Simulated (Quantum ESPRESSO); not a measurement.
# GaN: electronic free energy of the static lattice less the lowest against volume, fitted and tested on a withheld row

System: GaN, 1 Ga and 1 N in the cell, space group F-43m. From the study “GaN (F-43m): phonon frequency against volume, with a fit”.

Method: DFT LDA, scalar-relativistic, plane waves, PseudoDojo norm-conserving pseudopotentials (Quantum ESPRESSO 7.5). Settings shared by all rows: cutoff 92 Ry, 12×12×12 k-mesh, fixed occupations, SCF threshold 1.00e-12 Ry.

Each row is one run; the cell is scaled evenly and the fractional positions agree within 0.0002.

Computed values, one withheld (times on 4 MPI ranks of Intel Xeon Platinum 8375C at 2.90GHz (Ice Lake), shared host):

```tsv
volume (Å³/atom)	electronic free energy of the static lattice less the lowest (meV/atom)	time
10.374	28.26	8.4 s
10.705	6.73	12 s
11.036	0.00	14 s
11.367	?	15 s
11.698	22.48	12 s
```

Q: Fit the rows given and predict the electronic free energy of the static lattice less the lowest at volume = 11.367 Å³/atom.

**Law.** Energy against volume follows the Birch–Murnaghan form, which is a polynomial in the Eulerian strain: second order (which fixes B′ at 4), a parabola in t = (V/11.036)^(−2/3) − 1. In symbols, E = c0 + c1 t + c2 t², with electronic free energy of the static lattice less the lowest in meV/atom.

**Fit.** Least squares on 4 rows gives c0 = -0.031332, c1 = 8.6876 and c2 = 15746.1.

```tsv
volume (Å³/atom)	t	computed	fit	computed − fit
10.374	0.042102	28.26	28.246	0.014
10.705	0.020509	6.73	6.770	-0.040
11.036	0	0.00	-0.031	0.031
11.698	-0.038092	22.48	22.486	-0.006
```

The slope vanishes at t = -2.76e-4, so the minimum lies at V = 11.036 × (1 + t)^(−3/2) = 11.04 Å³/atom. There B = V d²E/dV² = (4/9)(1 + t)² (d²E/dt²) / V = 203 GPa.

**Prediction.** At volume = 11.367 Å³/atom, t = -0.019508, so the law predicts 5.792 meV/atom. The computed value is 5.88 meV/atom, 0.088 above the prediction. The row lies between fitted rows, so this is an interpolation.

[Host names and launcher messages were left out of these logs when they were recorded.]

[Logs are printed without paths, hosts, clocks, repeated set-up lines and the standing remarks that a program may print on its own settings, such as how far it seeks lower states.]

[Hosts, paths, dates, database ids (printed as entryN), source tags and the programs' standing remarks are cut or masked in the printed files.]
